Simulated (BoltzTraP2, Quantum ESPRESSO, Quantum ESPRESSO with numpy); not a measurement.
# What limits the mobility in ZnSe (Stilleite), part 2 of 2

Aim: how strongly do carriers in ZnSe (Stilleite) couple to the lattice, and what mobility can be expected?

Quantum ESPRESSO 7.5; DFT LDA, scalar-relativistic, plane waves, PseudoDojo norm-conserving pseudopotentials.

So far. Step 5 (Zone-centre phonons and dielectric response): The sum of the Born charges reaches 0.06 e in its largest component instead of zero, a small numerical miss. Step 6 (Modes, infrared intensities and the static constant): The highest mode in this list at Γ, 199.2 cm⁻¹, has its largest share on Zn (55 % of the kinetic energy). The strongest infrared line lies at 199 cm⁻¹ (T_2 G_15 P_4 I+R).

### Step 8. Models fed with these numbers

The masses and dielectric data now enter closed formulas: Feynman's polaron for polar coupling, and, with the potentials and the stiffness, relaxation times for acoustic, polar and impurity scattering.

This step: DFT LDA, scalar-relativistic, plane waves, PseudoDojo norm-conserving pseudopotentials (Quantum ESPRESSO with numpy post-processing).

This step gave:

```
electron hydrogenic level          : 6.94 meV, effective-mass donor or acceptor, conductivity mass and static constant
electron bohr radius               : 83.6 Å
hole hydrogenic level              : 56.6 meV, effective-mass donor or acceptor, conductivity mass and static constant
hole bohr radius                   : 10.3 Å
Fröhlich estimate of the gap shift : -23 meV, zero-point, weak-coupling estimate
Wannier exciton binding            : 11.6, 6.18 meV, with eps_inf and with eps_static
```

Parabolic valleys; elastic rates added, polar scattering with in-scattering (Rode's ladder). Electrons at 300 K, model:

```
n = N_ionised (cm^-3)  mobility (cm²/Vs)  |S| (uV/K)  conductivity (S/cm)  power factor (uW/cm K²)
              1.00e15               2820         740                0.451                    0.247
              1.00e16               2660         548                 4.25                     1.28
              1.00e17               2200         367                 35.2                     4.76
              1.00e18               1760         199                  282                     11.2
              1.00e19               1640          67                 2620                     11.7
              1.00e20               1460          16                23500                     6.33
```

Parabolic valleys; elastic rates added, polar scattering with in-scattering (Rode's ladder). Holes at 300 K, model:

```
n = N_ionised (cm^-3)  mobility (cm²/Vs)  |S| (uV/K)  conductivity (S/cm)  power factor (uW/cm K²)
              1.00e15                 86        1143               0.0138                    0.018
              1.00e16               85.3         946                0.137                    0.122
              1.00e17               81.4         752                  1.3                    0.737
              1.00e18                 69         567                 11.1                     3.56
              1.00e19               52.9         385                 84.7                     12.6
              1.00e20               45.6         193                  730                     27.3
```

Isotropic Froehlich model, one effective LO mode; binding, v, w, mass and radius near 0 K, while the mobility takes v and w at 300 K. Polarons, by row:

```
 carrier  Froehlich alpha  alpha hw (meV)  Feynman binding energy (meV)     v     w  model mass v²/w² (band masses)  radius (Å)  Hellwarth mobility at 300 K (cm²/Vs)
electron            0.182            5.27                           5.3  2.97  2.92                            1.03         247                                  2510
    hole            0.613            17.7                            18  3.01  2.87                             1.1        39.7                                  84.8
```

300 K, model. Mobility against carriers; values in cm²/Vs:

```
carriers (cm^-3)  electron, mobility  hole, mobility
          1.0e15                2820              86
          1.0e16                2660            85.3
          1.0e17                2200            81.4
          1.0e18                1760              69
          1.0e19                1640            52.9
          1.0e20                1460            45.6
```

Models at n = N_ionised = 1e16 cm^-3; no intervalley or optical deformation scattering. The electron mobility by temperature; values in cm²/Vs:

```
temperature (K)  Hellwarth polaron  acoustic  polar optical  impurity  total
            100              14000     4.7e5          40800     46400  14600
            150               5940     2.6e5          11200     70400   7290
            200               3890     1.7e5           5680     96400   4520
            300               2510     90700           2950     1.5e5   2660
            400               1970     58900           2170     2.2e5   2020
            500               1680     42200           1820     2.8e5   1700
            700               1350     25500           1470     4.3e5   1350
```

Models at n = N_ionised = 1e16 cm^-3; no intervalley or optical deformation scattering. Table of hole mobility by temperature; values in cm²/Vs:

```
temperature (K)  Hellwarth polaron  acoustic  polar optical  impurity  total
            100                467      2400           1520     11700    718
            150                198      1310            412     19100    283
            200                130       849            208     27200    159
            300               84.8       462            108     45200   85.3
            400               67.1       300           79.2     65200   60.9
            500               57.4       215           66.2     86800   48.6
            700               46.7       130           53.5     1.3e5   35.5
```

Formulas: α = (e²/4πε₀ħ)(1/ε∞ − 1/ε₀)√(m/2ħω) with the density-of-states mass of one valley; Feynman's variational v and w at temperature (Ōsaka), with Hellwarth's mobility on the conductivity mass; acoustic rate ∝ D² kT g(E)/C; Brooks–Herring impurities; elastic rates added at each energy, and the polar term solved with its in-scattering on Rode's ladder of energies E ± ħω; hydrogenic level 13.6 eV · m/ε₀² on the conductivity mass. The relaxation-time rows were computed again from the same inputs, since a first pass had left out the in-scattering and read low.

The models took:

| Quantity | Value |
| --- | --- |
| masses from | DFT LDA, scalar-relativistic, plane waves, PseudoDojo norm-conserving pseudopotentials  |
| coupling from | DFT LDA, scalar-relativistic, plane waves, PseudoDojo norm-conserving pseudopotentials  |
| ε∞ | 9.036  |
| ε static | 12.4  |
| LO energy | 28.93 meV, effective (Hellwarth-Biaggio B) |
| longitudinal modulus | 101.3 GPa |
| potential reference | deepest semicore band  |
| electron DOS mass | 0.0784 m_e, one valley and band |
| electron conductivity mass | 0.0784 m_e |
| electron valleys or bands | 1  |
| electron deformation potential | 6.29 eV (0.5 at least) |
| hole DOS mass | 0.889 m_e, one valley and band |
| hole conductivity mass | 0.639 m_e |
| hole valleys or bands | 3  |
| hole deformation potential | 5 eV (0.5 at least) |

### Step 9. Summary of results

```json
{
 "electron polaron": "α = 0.182, binding 5.3 meV, Hellwarth mobility (polar modes) 2510 cm²/Vs at 300 K",
 "hole polaron": "α = 0.613, binding 18 meV, Hellwarth mobility (polar modes) 84.8 cm²/Vs at 300 K",
 "electron mobility, model, 300 K, 1e17 cm⁻³": "2200 cm²/Vs",
 "hole mobility, model, 300 K, 1e17 cm⁻³": "81.4 cm²/Vs",
 "electron hydrogenic level": "6.94 meV, effective-mass donor or acceptor, conductivity mass and static constant",
 "electron bohr radius": "83.6 Å",
 "hole hydrogenic level": "56.6 meV, effective-mass donor or acceptor, conductivity mass and static constant",
 "hole bohr radius": "10.3 Å",
 "Fröhlich estimate of the gap shift": "-23 meV, zero-point, weak-coupling estimate",
 "Wannier exciton binding": "11.6, 6.18 meV, with eps_inf and with eps_static"
}
```

The relaxation-time mobilities include in-scattering, computed again from the inputs after a first pass without it. Both carriers couple weakly to the polar modes (α under 1), and a band picture holds. The continuum model cannot tell whether a carrier traps itself on a few atoms, as holes do in many halides and oxides. Two models stand side by side: the polaron model dresses the carrier and counts polar modes alone, while the relaxation-time model keeps the bare mass and adds acoustic and impurity scattering, so their mobilities need not agree. Hellwarth's formula also reads low where kT is well under the phonon energy, by about 3kT/2ħω. For electrons at 300 K and 1e16 cm⁻³ the polar optical scattering limits the model's mobility. For holes at 300 K and 1e16 cm⁻³ the polar optical scattering limits the model's mobility. These are closed-form models on parabolic, isotropic bands, good for trends. They leave out intervalley, optical deformation and piezoelectric scattering, so where polar coupling is weak the mobilities can be several times too high, for holes up to ten times. Semilocal functionals usually give gaps that are too small, and light masses that are too light along with them. Spin–orbit coupling is left out, which can shift and split bands of the heavier elements.

Computed beside measured:

| quantity | measured | LDA PseudoDojo norm-conserving, Quantum ESPRESSO |
| --- | --- | --- |
| Raman mode, TO (cm⁻¹) | 207 | 199 (-3.8 %) |

Measured values from arxiv:2008.07187 (2020).

**Verdict.** The Raman mode is off by -3.8 %: fair agreement. The grades are ours: good and fair within 3 and 7 % for the Raman mode. For Raman mode the calculation has a static lattice, without zero-point motion or thermal motion.

Measured cost of this study's runs, whether or not they are used above (LDA, ZnSe, 2 atoms, cutoff 86 Ry), on shared hosts:

| program | run | k-mesh | hardware | runs | wall time |
| --- | --- | --- | --- | --- | --- |
| Quantum ESPRESSO's pw.x | SCF | 8×8×8 | 8 MPI ranks of Arm Neoverse V1 | 1 | 8 s |
| Quantum ESPRESSO's pw.x | bands at fixed density | – | 8 MPI ranks of Arm Neoverse V1 | 1 | 15 s |
| Quantum ESPRESSO's ph.x | phonons by linear response | 8×8×8 | 8 MPI ranks of Arm Neoverse V1 | 1 | 3.5 min |
| Quantum ESPRESSO's dynmat.x | zone-centre modes, IR and Raman | 8×8×8 | 1 thread of Arm Neoverse V1 | 2 | 0.46 s each |

Each time is that of one step. Some steps read the files of earlier runs, which need not all be listed here.

[Launcher and loader lines and one remark on files are left out of these logs.]

[Logs are printed without paths, hosts, clocks, repeated set-up lines and the standing remarks that a program may print on its own settings, such as how far it seeks lower states.]

[Hosts, paths, dates, database ids (printed as entryN), source tags and the programs' standing remarks are cut or masked in the printed files.]
